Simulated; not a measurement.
**Al_Zn (0) in a 72-atom cell of ZnO (P6_3mc)**

Wanted: the geometry of Al_Zn at charge 0 in ZnO (P6_3mc), and the states that it brings. We take a cell of 72 host atoms with 1 Zn taken out and 1 Al put in.

Calculated with an electronic-structure code; plane-wave PAW DFT, r2SCAN; relaxation and single points of a defect supercell.

## (1) Starting point

The cell holds 72 atoms: 35 Zn, 36 O and 1 Al. Its edges and angles: a = 9.705 Å, b = 9.705 Å, c = 10.424 Å, α = 90.0°, β = 90.0°, γ = 120.0°. It derives from ZnO (space group P6_3mc). Nearest the centre at fractional (0.444, 0.556, 0.500): Al38 at 0.00 Å, O11 at 1.97 Å, O43 at 1.97 Å, O35 at 1.97 Å, O40 at 1.98 Å, Zn9 at 3.21 Å, Zn41 at 3.21 Å, Zn13 at 3.21 Å.

Structure file:

```xyz
72
Lattice="9.7047 0.0000 0.0000 -4.8523 8.4045 0.0000 0.0000 0.0000 10.4244" Properties=species:S:1:pos:R:3 pbc="T T T"
Zn    1.6174    0.9338    2.6083
Zn    0.0000    1.8677    0.0022
O     1.6174    0.9338    4.5862
O     0.0000    1.8677    1.9801
Zn    1.6174    0.9338    7.8205
Zn    0.0000    1.8677    5.2144
O     1.6174    0.9338    9.7984
O     0.0000    1.8677    7.1923
Zn    0.0000    3.7353    2.6083
Zn   -1.6174    4.6692    0.0022
O     0.0000    3.7353    4.5862
O    -1.6174    4.6692    1.9801
Zn    0.0000    3.7353    7.8205
Zn   -1.6174    4.6692    5.2144
O     0.0000    3.7353    9.7984
O    -1.6174    4.6692    7.1923
Zn   -1.6174    6.5368    2.6083
Zn   -3.2349    7.4707    0.0022
O    -1.6174    6.5368    4.5862
O    -3.2349    7.4707    1.9801
Zn   -1.6174    6.5368    7.8205
Zn   -3.2349    7.4707    5.2144
O    -1.6174    6.5368    9.7984
O    -3.2349    7.4707    7.1923
Zn    4.8523    0.9338    2.6083
Zn    3.2349    1.8677    0.0022
O     4.8523    0.9338    4.5862
O     3.2349    1.8677    1.9801
Zn    4.8523    0.9338    7.8205
Zn    3.2349    1.8677    5.2144
O     4.8523    0.9338    9.7984
O     3.2349    1.8677    7.1923
Zn    3.2349    3.7353    2.6083
Zn    1.6174    4.6692    0.0022
O     3.2349    3.7353    4.5862
O     1.6174    4.6692    1.9801
Zn    3.2349    3.7353    7.8205
Al    1.6174    4.6692    5.2144
O     3.2349    3.7353    9.7984
O     1.6174    4.6692    7.1923
Zn    1.6174    6.5368    2.6083
Zn    0.0000    7.4707    0.0022
O     1.6174    6.5368    4.5862
O     0.0000    7.4707    1.9801
Zn    1.6174    6.5368    7.8205
Zn    0.0000    7.4707    5.2144
O     1.6174    6.5368    9.7984
O     0.0000    7.4707    7.1923
Zn    8.0872    0.9338    2.6083
Zn    6.4698    1.8677    0.0022
O     8.0872    0.9338    4.5862
O     6.4698    1.8677    1.9801
Zn    8.0872    0.9338    7.8205
Zn    6.4698    1.8677    5.2144
O     8.0872    0.9338    9.7984
O     6.4698    1.8677    7.1923
Zn    6.4698    3.7353    2.6083
Zn    4.8523    4.6692    0.0022
O     6.4698    3.7353    4.5862
O     4.8523    4.6692    1.9801
Zn    6.4698    3.7353    7.8205
Zn    4.8523    4.6692    5.2144
O     6.4698    3.7353    9.7984
O     4.8523    4.6692    7.1923
Zn    4.8523    6.5368    2.6083
Zn    3.2349    7.4707    0.0022
O     4.8523    6.5368    4.5862
O     3.2349    7.4707    1.9801
Zn    4.8523    6.5368    7.8205
Zn    3.2349    7.4707    5.2144
O     4.8523    6.5368    9.7984
O     3.2349    7.4707    7.1923
```

Known beforehand: the electronic dielectric constant, (5.30, 5.30, 5.34), and the static one, (10.07, 10.07, 10.93), from a response run on this crystal (DFPT, PBEsol) at that run's own cell.

The cell's shortest repeat is 9.7 Å.

The total moment is held at 1 μB.

## (2) Relaxation, r2SCAN

Each atom starts 0.05 Å or so off its site in a random direction: a symmetric start keeps its symmetry, and would miss off-centre moves and Jahn–Teller distortions. Forces are taken at one point at (¼, ¼, ¼). The electron count is odd, so at least one spin is unpaired; this run locks the moment at 1 μB.

q0_M1.relax/input.yaml

```yaml
crystal:
  lattice:
    - [3.23489549, 0.0, 0.0]
    - [-1.61744775, 2.80150168, 0.0]
    - [0.0, 0.0, 5.2122085]
  atoms:
    - { symbol: Zn, position: [0.66666667, 0.33333333, 0.50041752] }
    - { symbol: Zn, position: [0.33333333, 0.66666667, 0.00041752] }
    - { symbol: O, position: [0.66666667, 0.33333333, 0.87989248] }
    - { symbol: O, position: [0.33333333, 0.66666667, 0.37989248] }
  supercell: [3, 3, 2]
  defects: [{ substitution: { at: 37, symbol: Al } }]
basis:
  ecutwfc: 500
  xc_grid: 2
hamiltonian:
  xc: r2scan
  pseudopotentials: { kind: paw, paw: { folder: soft_1 } }
kpoints:
  mp_grid: { grid: [1, 1, 1], shift: [0.25, 0.25, 0.25] }
magnetization:
  spin_polarized: true
  initial_magnetization: 1
  spin_locking: { lock_magnetization: hard }
scf:
  occupations: { method: fixed }
  max_iter: 80
output:
  forces: true
  charged_corrections: { epsilon: [5.3, 5.3, 5.34], static_epsilon: [10.07, 10.07, 10.93] }
relax:
  f_tol: 0.02
  max_steps: 80
  random_displacement: { amplitude: 0.05, seed: 1237 }
checkpoint:
  write: "../q0_M1.relax.run"
  compress: false
  write_wavefunctions: true
  write_every: 100000
```

On the command line:

```console
$ dft run input.yaml --threads 4 --pin off --max-ram 15073MiB --backend cpu --events-out ev --progress --plain --runs-dir out
```

Numbers of over 12 decimals in the logs are rounded to 6 here.

Output:

```text
[... repeated set-up lines and file paths are left out, and long positions are rounded to six places ...]
Warning: This run holds its total moment fixed (magnetization.spin_locking.lock_magnetization: hard) and mixes its density by anderson or broyden (scf.mixing.algorithm, typed or taken by auto). [...]
Engine: dft, aarch64-unknown-linux-gnu
Pseudopotentials: kind: paw
Pseudopotential: Zn, paw, valence charge 12, recommended cutoff 500 eV (meta_gga), soft_1/Zn.paw
Pseudopotential: O, paw, valence charge 6, recommended cutoff 500 eV (meta_gga), soft_1/O.paw
Pseudopotential: Al, paw, valence charge 3, recommended cutoff 500 eV (meta_gga), soft_1/Al.paw
Functional definition: r2SCAN
  parameter k0 = 0.174
  parameter k1 = 0.065
  parameter a1 = 4.9479
  exchange = r2scan_x(k0 = k0, k1 = k1, a1 = a1)
  correlation = r2scan_c
Crystal: 72 atoms, lattice volume = 850.248 Å³
Basis set: ecut = 500 eV, 21561 PW (Γ), exchange–correlation on 144×144×160 points (8 copies of the dense FFT grid, shifted against one another)
Bands: 392, of which v1, the nominal top of the filled ones, is band 320 counted from 1 (319 counted from 0)
Symmetry: 1 space group operations
k-points: 1
Non-local potential: Zn, projectors of the file, l = 0: 2, l = 1: 2, l = 2: 3, l = 3: 1
Non-local potential: O, projectors of the file, l = 0: 2, l = 1: 2, l = 2: 1
Non-local potential: Al, projectors of the file, l = 0: 2, l = 1: 2, l = 2: 1
PAW form: soft (Blöchl's): semilocal exchange-correlation on the pseudo side does not see the compensation charge
PAW frozen core: Zn, regenerated for the run's functional (the file was generated under x = pbe(κ = 0.804, μ = 0.219515), c = pbe(β = 0.066725))
PAW frozen core: O, regenerated for the run's functional (the file was generated under x = pbe(κ = 0.804, μ = 0.219515), c = pbe(β = 0.066725))
PAW frozen core: Al, regenerated for the run's functional (the file was generated under x = pbe(κ = 0.804, μ = 0.219515), c = pbe(β = 0.066725))
PAW one-centre angular grid: Zn, 590 points (default); XC on 160 Gauss nodes
PAW one-centre angular grid: O, 302 points (default); XC on 160 Gauss nodes
PAW one-centre angular grid: Al, 302 points (default); XC on 160 Gauss nodes
Initial density: superposition of atomic densities (chi_scale 0.1, normalization cell, long waves kept (reshape's long-wave potential 0.22 eV rms))
Starting moments: Σ|m| = 1 μB on 72 of 72 sites
Initial wavefunctions: pseudopotential atomic-orbital guess
Functional: x = r2scan, c = r2scan; τ floored in thin density (d = 2e-4 eV/Å³)
SCF iter   1: F=—  HF=-137451.997477 eV  |F-HF|=—  |Δ(HF+E_count)|=         —  Δρ=6.33e-2 (↑6.08e-2 ↓6.33e-2)  dr2=7.18e1  dr2_τ=4.03e-1  dr2_m=1.37e-2  M=1.000 μB ∫|m|=1.000 μB  β_m=1.20  ethr=3.10e-3  ⟨swp⟩=4.0  Hψ=2858  notcnv=0  defer=140
preconditioner: auto → Resta (q_TF=auto, 2.601 Å⁻¹)  ε∞=5.6  [insulator: Δε(μ)=0.859 eV  Ē_g=14.968 eV  n_scr=242 (ndim 8)  ℏωp=32.2 eV  f_vac=0.000  ε∞_Penn≈5.6]
spin=Collinear: Resta preconditioning applied to the charge; magnetization (m = ρ↑ − ρ↓) channel mixes plain (no charge-response kernel on spin).
SCF iter   2: F=—  HF=-137436.402084 eV  |F-HF|=—  |Δ(HF+E_count)|=    1.56e1  Δρ=3.30e-2 (↑3.30e-2 ↓3.28e-2)  dr2=2.38e1  dr2_τ=8.67e-2  dr2_m=2.45e-4  M=1.000 μB ∫|m|=1.022 μB  β_m=1.20  ethr=3.10e-3  ⟨swp⟩=2.0  Hψ=1428  notcnv=0  defer=138  κ⁻¹=1.0e0(r=1)
SCF iter   3: F=—  HF=-137433.401998 eV  |F-HF|=—  |Δ(HF+E_count)|=    3.00e0  Δρ=8.64e-3 (↑8.59e-3 ↓8.64e-3)  dr2=2.83e0  dr2_τ=1.48e-2  dr2_m=6.30e-4  M=1.000 μB ∫|m|=1.033 μB  β_m=1.20  ethr=3.10e-3  ⟨swp⟩=2.0  Hψ=1280  notcnv=0  defer=138  κ⁻¹=1.5e-2(r=2)
SCF iter   4: F=—  HF=-137432.901226 eV  |F-HF|=—  |Δ(HF+E_count)|=   5.01e-1  Δρ=4.39e-3 (↑4.21e-3 ↓4.39e-3)  dr2=4.90e-1  dr2_τ=6.34e-3  dr2_m=7.76e-4  M=1.000 μB ∫|m|=1.047 μB  β_m=1.20  ethr=4.42e-4  ⟨swp⟩=2.0  Hψ=1359  notcnv=0  defer=140  κ⁻¹=7.8e-3(r=3)
SCF iter   5: F=—  HF=-137433.245219 eV  |F-HF|=—  |Δ(HF+E_count)|=   3.44e-1  Δρ=3.80e-3 (↑3.80e-3 ↓3.73e-3)  dr2=2.06e-1  dr2_τ=1.49e-3  dr2_m=3.37e-5  M=1.000 μB ∫|m|=1.051 μB  β_m=1.20  ethr=7.67e-5  ⟨swp⟩=2.5  Hψ=1360  notcnv=0  defer=141  κ⁻¹=7.2e-4(r=4)
SCF iter   6: F=—  HF=-137433.303264 eV  |F-HF|=—  |Δ(HF+E_count)|=   5.80e-2  Δρ=8.67e-4 (↑6.67e-4 ↓8.67e-4)  dr2=1.80e-2  dr2_τ=1.90e-4  dr2_m=2.31e-4  M=1.000 μB ∫|m|=1.048 μB  β_m=1.20  ethr=3.22e-5  ⟨swp⟩=3.0  Hψ=1225  notcnv=0  defer=141  κ⁻¹=1.4e-4(r=5)
SCF iter   7: F=—  HF=-137433.297342 eV  |F-HF|=—  |Δ(HF+E_count)|=   5.92e-3  Δρ=5.71e-4 (↑5.71e-4 ↓5.27e-4)  dr2=6.41e-3  dr2_τ=5.01e-5  dr2_m=2.61e-5  M=1.000 μB ∫|m|=1.050 μB  β_m=1.20  ethr=2.82e-6  ⟨swp⟩=2.5  Hψ=1257  notcnv=0  defer=141  κ⁻¹=5.2e-5(r=6)
SCF iter   8: F=—  HF=-137433.296395 eV  |F-HF|=—  |Δ(HF+E_count)|=   9.47e-4  Δρ=3.76e-4 (↑3.76e-4 ↓3.34e-4)  dr2=1.23e-3  dr2_τ=1.24e-5  dr2_m=8.95e-6  M=1.000 μB ∫|m|=1.050 μB  β_m=1.20  ethr=1.00e-6  ⟨swp⟩=2.0  Hψ=1288  notcnv=0  defer=141  κ⁻¹=1.2e-5(r=7)
SCF iter   9: F=—  HF=-137433.303210 eV  |F-HF|=—  |Δ(HF+E_count)|=   6.82e-3  Δρ=3.45e-4 (↑3.37e-4 ↓3.45e-4)  dr2=1.54e-3  dr2_τ=5.36e-6  dr2_m=2.19e-7  M=1.000 μB ∫|m|=1.049 μB  β_m=1.20  ethr=1.93e-7  ⟨swp⟩=2.0  Hψ=1221  notcnv=0  defer=141  κ⁻¹=3.3e-6(r=8)
SCF iter  10: F=—  HF=-137433.303975 eV  |F-HF|=—  |Δ(HF+E_count)|=   7.65e-4  Δρ=1.04e-4 (↑1.03e-4 ↓1.04e-4)  dr2=2.39e-4  dr2_τ=1.02e-6  dr2_m=6.14e-8  M=1.000 μB ∫|m|=1.050 μB  β_m=1.20  ethr=1.93e-7  ⟨swp⟩=2.5  Hψ=1280  notcnv=0  defer=141  κ⁻¹=3.0e-7(r=8)
SCF iter  11: F=—  HF=-137433.303790 eV  |F-HF|=—  |Δ(HF+E_count)|=   1.85e-4  Δρ=6.12e-5 (↑6.12e-5 ↓5.37e-5)  dr2=7.56e-5  dr2_τ=3.81e-7  dr2_m=2.72e-7  M=1.000 μB ∫|m|=1.049 μB  β_m=1.20  ethr=3.74e-8  ⟨swp⟩=3.0  Hψ=1479  notcnv=0  defer=141  κ⁻¹=2.4e-6(r=8)
SCF iter  12: F=—  HF=-137433.303760 eV  |F-HF|=—  |Δ(HF+E_count)|=   2.99e-5  Δρ=5.21e-5 (↑5.21e-5 ↓5.03e-5)  dr2=4.09e-5  dr2_τ=9.66e-8  dr2_m=5.20e-8  M=1.000 μB ∫|m|=1.049 μB  β_m=1.20  ethr=1.18e-8  ⟨swp⟩=2.0  Hψ=1289  notcnv=0  defer=141  κ⁻¹=5.0e-6(r=8)
SCF iter  13: F=-137433.303731 eV  HF=-137433.303730 eV  |F-HF|=2.71e-7  |Δ(HF+E_count)|=   3.00e-5  Δρ=7.01e-6 (↑6.92e-6 ↓7.01e-6)  dr2=9.08e-7  dr2_τ=1.59e-8  dr2_m=9.11e-9  M=1.000 μB ∫|m|=1.049 μB  ethr=1.56e-9  ⟨swp⟩=2.5  Hψ=2648  notcnv=0
SCF 1 converged in 13 iterations: F = -137433.303731 eV  dr2 = 9.08e-7
  greatest PAW one-centre occupation: 0.987 electrons in one spin orbital (limit 2), on the Zn atom at site 69 (counted from 0), in its partial waves of l = 2
relax step   1: F+E_penalty+E_count = -137433.30373061 eV  Δ(F+E_penalty+E_count) = +0.000e0 eV  max|allowed force component| = 2.818e0 eV/Å  Δτ_max = 0.0000 Å  (13 SCF iters, dr2 threshold 1.00e-5 eV, accepted)
[... the SCF cycles and remarks between the steps are left out from here to the last step ...]
relax step   2: F+E_penalty+E_count = -137434.60479876 eV  Δ(F+E_penalty+E_count) = -1.301e0 eV  max|allowed force component| = 1.844e0 eV/Å  Δτ_max = 0.0950 Å  (7 SCF iters, dr2 threshold 1.00e-4 eV, accepted)
relax step   3: F+E_penalty+E_count = -137435.24018644 eV  Δ(F+E_penalty+E_count) = -6.354e-1 eV  max|allowed force component| = 1.453e0 eV/Å  Δτ_max = 0.1741 Å  (8 SCF iters, dr2 threshold 1.00e-4 eV, accepted)
relax step   4: F+E_penalty+E_count = -137435.41269784 eV  Δ(F+E_penalty+E_count) = -1.725e-1 eV  max|allowed force component| = 9.560e-2 eV/Å  Δτ_max = 0.0709 Å  (7 SCF iters, dr2 threshold 1.00e-4 eV, accepted)
relax step   5: F+E_penalty+E_count = -137435.41416552 eV  Δ(F+E_penalty+E_count) = -1.468e-3 eV  max|allowed force component| = 1.765e-2 eV/Å  Δτ_max = 0.0076 Å  (8 SCF iters, dr2 threshold 5.71e-7 eV, accepted)
iter 1 solved again at ethr=5.51e-12 eV; its pass at ethr=3.10e-3 eV (dr2=3.52e-8 eV) is discarded
SCF iter   1: F=—  HF=-137435.414165 eV  |F-HF|=—  |Δ(HF+E_count)|=         —  Δρ=1.60e-6 (↑1.60e-6 ↓1.59e-6)  dr2=3.52e-8  dr2_τ=5.19e-10  dr2_m=1.73e-10  M=1.000 μB ∫|m|=1.046 μB  β_m=1.20  ethr=5.51e-12  ⟨swp⟩=2.0  Hψ=2592  notcnv=0  defer=134
SCF iter   2: F=-137435.414166 eV  HF=-137435.414165 eV  |F-HF|=5.17e-8  |Δ(HF+E_count)|=   5.02e-8  Δρ=1.20e-6 (↑1.19e-6 ↓1.20e-6)  dr2=2.21e-8  dr2_τ=2.77e-10  dr2_m=1.28e-11  M=1.000 μB ∫|m|=1.046 μB  ethr=5.51e-12  ⟨swp⟩=2.0  Hψ=1431  notcnv=0
SCF 6 converged in 2 iterations: F = -137435.414166 eV  dr2 = 2.21e-8
relax step   6: F+E_penalty+E_count = -137435.41416552 eV  Δ(F+E_penalty+E_count) = -6.345e-9 eV  max|allowed force component| = 1.765e-2 eV/Å  Δτ_max = 0.0000 Å  (2 SCF iters, accepted)
NSCF: frozen V_eff on 1 k-points
the band table was solved once a step of the walk had ended and its energy, with any forces and stress, was formed, with the checks that follow a solve (3020 applications of the Hamiltonian). They found nothing against the state; [...]
iter 1 solved again at ethr=3.46e-12 eV; its pass at ethr=3.10e-3 eV (dr2=2.21e-8 eV) is discarded
SCF iter   1: F=—  HF=-137435.414165 eV  |F-HF|=—  |Δ(HF+E_count)|=         —  Δρ=1.20e-6 (↑1.19e-6 ↓1.20e-6)  dr2=2.21e-8  dr2_τ=2.78e-10  dr2_m=1.26e-11  M=1.000 μB ∫|m|=1.046 μB  β_m=1.20  ethr=3.46e-12  ⟨swp⟩=3.0  Hψ=2878  notcnv=0
SCF iter   2: F=-137435.414166 eV  HF=-137435.414165 eV  |F-HF|=2.70e-8  |Δ(HF+E_count)|=   2.77e-8  Δρ=9.03e-7 (↑9.03e-7 ↓9.03e-7)  dr2=1.42e-8  dr2_τ=1.62e-10  dr2_m=1.20e-12  M=1.000 μB ∫|m|=1.046 μB  ethr=3.46e-12  ⟨swp⟩=2.0  Hψ=1431  notcnv=0
SCF 7 converged in 2 iterations: F = -137435.414166 eV  dr2 = 1.42e-8
NSCF: frozen V_eff on 1 k-points
the band table was solved once a step of the walk had ended and its energy, with any forces and stress, was formed, with the checks that follow a solve (2208 applications of the Hamiltonian). They found nothing against the state; [...]
SCF converged after 2 iterations
Stability not checked: this state was not tested for a lower state beside it, because the mixer in use, unlike msr1, does not test its closes by its own steps (another_mixer; see scf.mixing.algorithm and scf.lower_state_search)
Magnetization: 1.0000 μB (320.0000 up, 319.0000 down)
Absolute magnetization: 1.0586 μB (∫|ρ↑−ρ↓|, with the PAW one-centre terms)
Spin contamination: 0.0002 ħ² per cell (⟨S²⟩ above its minimum at these occupations)
Per-site moments (μB) at R_I (Å): [(0.00175322, 0.809859), (0.00185377, 0.812116), (0.010846, 0.808891), [... 69 left out ...]
Free energy (F): -137435.414166 eV
Harris-Foulkes:  -137435.414165 eV  (|F-HF|=2.70e-8)
Internal energy: -137435.414166 eV  (E = F + TS)
E sigma→0 (E₀):  -137435.414166 eV
Fermi energy:    9.413607 (↑ 9.413607, ↓ 6.665879) eV
--- Per-component energies (eV) ---
  E_band       = 804.217191
  E_kinetic    = 11221.148427
  E_local      = -78779.608450  (includes V_loc(G=0)·N_el)
  E_nonlocal   = 30987.624729
  E_hartree    = 29774.227757
  E_xc         = -5012.727529
  E_vxc        = -5470.147089  (∫ρ·V_xc dr)
  E_paw        = -73560.154271  (= ΣΔE_a)
  E_vpaw       = -17025.646769  (= ΣTr[D̂ρ^β])
  E_aug_tail   = 0.011901  (compensation charges beyond the density's cutoff)
  E_vtau       = 322.379573  (kinetic-family band-sum trace: ∫τ·v_τ [+ j·A + Jᵃ·Aᵃ] dr)
  E_ewald      = -52058.335151
  E_core_change = -7.601579  (= ΣΔE_core)
  E_smearing   = -0.000000  (= −TS)
  E_closure    = 0.000000  (closes the sum)
  Σ components = -137435.414166   (vs F -137435.414166, Δ=0.00e0)
--- Forces (eV/Å), atoms counted from 1 ---
  atom   1  Zn    -0.00099536     0.00237916     0.00420769
  atom   2  Zn     0.00142917     0.00191088     0.00155439
  [... 6 atoms left out ...]
  atom   9  Zn    -0.00145667    -0.00145385     0.00109170
  [... 1 atom left out ...]
  atom  11  O      0.00437382     0.00543661    -0.01017334
  [... 1 atom left out ...]
  atom  13  Zn     0.00431694     0.00238610    -0.00474348
  [... 19 atoms left out ...]
  atom  33  Zn     0.00363056    -0.00420625     0.00162331
  [... 1 atom left out ...]
  atom  35  O     -0.00499798     0.00232203    -0.00958577
  [... 2 atoms left out ...]
  atom  38  Al    -0.01050449     0.00438988     0.00318863
  [... 1 atom left out ...]
  atom  40  O     -0.00006512    -0.00056367     0.01777736
  atom  41  Zn     0.00123241     0.00260131     0.00189406
  [... 1 atom left out ...]
  atom  43  O     -0.00258568    -0.00499632    -0.01072473
  [... 1 atom left out ...]
  atom  45  Zn     0.00040511    -0.00546710    -0.00695653
  [... 27 atoms left out ...]
  max |Σ_I F_I| component: 8.36e-3 eV/Å
--- Band table (eV) ---
  k-point 0 ↑: bands = ["-12.5905", "-12.1426", "-12.1014", "-12.0804", [... 384 left out ...] "17.6188", "17.7550", "17.7688", "17.7830"]
  k-point 0 ↓: bands = ["-12.5695", "-12.1201", "-12.0791", "-12.0588", [... 384 left out ...] "17.6515", "17.7854", "17.8051", "17.8140"]
--- Relaxed structure (6 steps of the walk, 6 accepted, 0 SCFs on fresh bases) ---
  F+E_penalty+E_count = -137435.41416552 eV   max|allowed force component| = 1.765e-2 eV/Å
  atoms:
    - { symbol: Zn, position: [0.222140, 0.110699, 0.249191] }
    - { symbol: Zn, position: [0.111497, 0.222941, 0.000492] }
    [... 6 atoms left out ...]
    - { symbol: Zn, position: [0.222877, 0.444869, 0.249988] }
    [... 1 atom left out ...]
    - { symbol: O, position: [0.242435, 0.454653, 0.446000] }
    [... 1 atom left out ...]
    - { symbol: Zn, position: [0.221397, 0.444046, 0.749872] }
    [... 19 atoms left out ...]
    - { symbol: Zn, position: [0.555601, 0.444875, 0.249938] }
    [... 1 atom left out ...]
    - { symbol: O, position: [0.545977, 0.454404, 0.446063] }
    [... 2 atoms left out ...]
    - { symbol: Al, position: [0.444736, 0.555571, 0.500869] }
    [... 1 atom left out ...]
    - { symbol: O, position: [0.444677, 0.555792, 0.672902] }
    - { symbol: Zn, position: [0.555583, 0.777594, 0.250016] }
    [... 1 atom left out ...]
    - { symbol: O, position: [0.545698, 0.757900, 0.446041] }
    [... 1 atom left out ...]
    - { symbol: Zn, position: [0.556379, 0.779062, 0.749942] }
    [... 27 atoms left out ...]
```

Wall time 5.8 min (4 threads of Arm Neoverse V2, shared host); peak memory 5 GiB.

Step by step:

```csv
step,energy less that of the first step (eV),largest force component (eV/Å)
1,0.0000,2.8181
2,-1.3011,1.8436
3,-1.9365,1.4529
4,-2.1090,0.0956
5,-2.1104,0.0176
6,-2.1104,0.0177
```

The atoms that moved most (Å, from the sites as typed, ahead of the random displacement, the mean shift of all atoms taken out):

```
atom      dx      dy      dz  length
 O43   0.000  -0.169   0.063   0.180
 O11   0.146   0.084   0.062   0.179
 O40   0.000   0.000  -0.178   0.178
 O35  -0.142   0.082   0.063   0.176
 O15   0.011   0.006  -0.019   0.023
 O47   0.001  -0.013  -0.018   0.022
 O39  -0.010   0.006  -0.017   0.021
 O60  -0.011  -0.006   0.016   0.020
```

The largest force component ends at 0.0177 eV/Å, within the tolerance of 0.02 eV/Å. The energy fell by 2.11 eV, counted from the randomly displaced start.

Neighbours of Al38 at the end:

| atom | distance (Å) |
| --- | --- |
| O40 | 1.793 |
| O11 | 1.794 |
| O43 | 1.794 |
| O35 | 1.795 |
| Zn13 | 3.203 |
| Zn37 | 3.204 |
| Zn45 | 3.205 |
| Zn33 | 3.211 |
| Zn9 | 3.212 |
| Zn41 | 3.212 |
| O36 | 3.228 |
| Zn30 | 3.241 |
| Zn62 | 3.241 |
| Zn6 | 3.243 |
| Zn70 | 3.243 |
| Zn14 | 3.245 |

(Part 1 of 2 ends here.)

[Logs are printed without paths, hosts, clocks, repeated set-up lines and the standing remarks that a program may print on its own settings, such as how far it seeks lower states.]

[Hosts, paths, dates, database ids (printed as entryN), source tags and the programs' standing remarks are cut or masked in the printed files.]

[A defect's name tells the site on which it was built; relaxed atoms can leave that site.]

[For some hosts the program warned that the k-mesh of the response run may be too coarse for force constants and the static dielectric constant; such warnings are not shown here.]
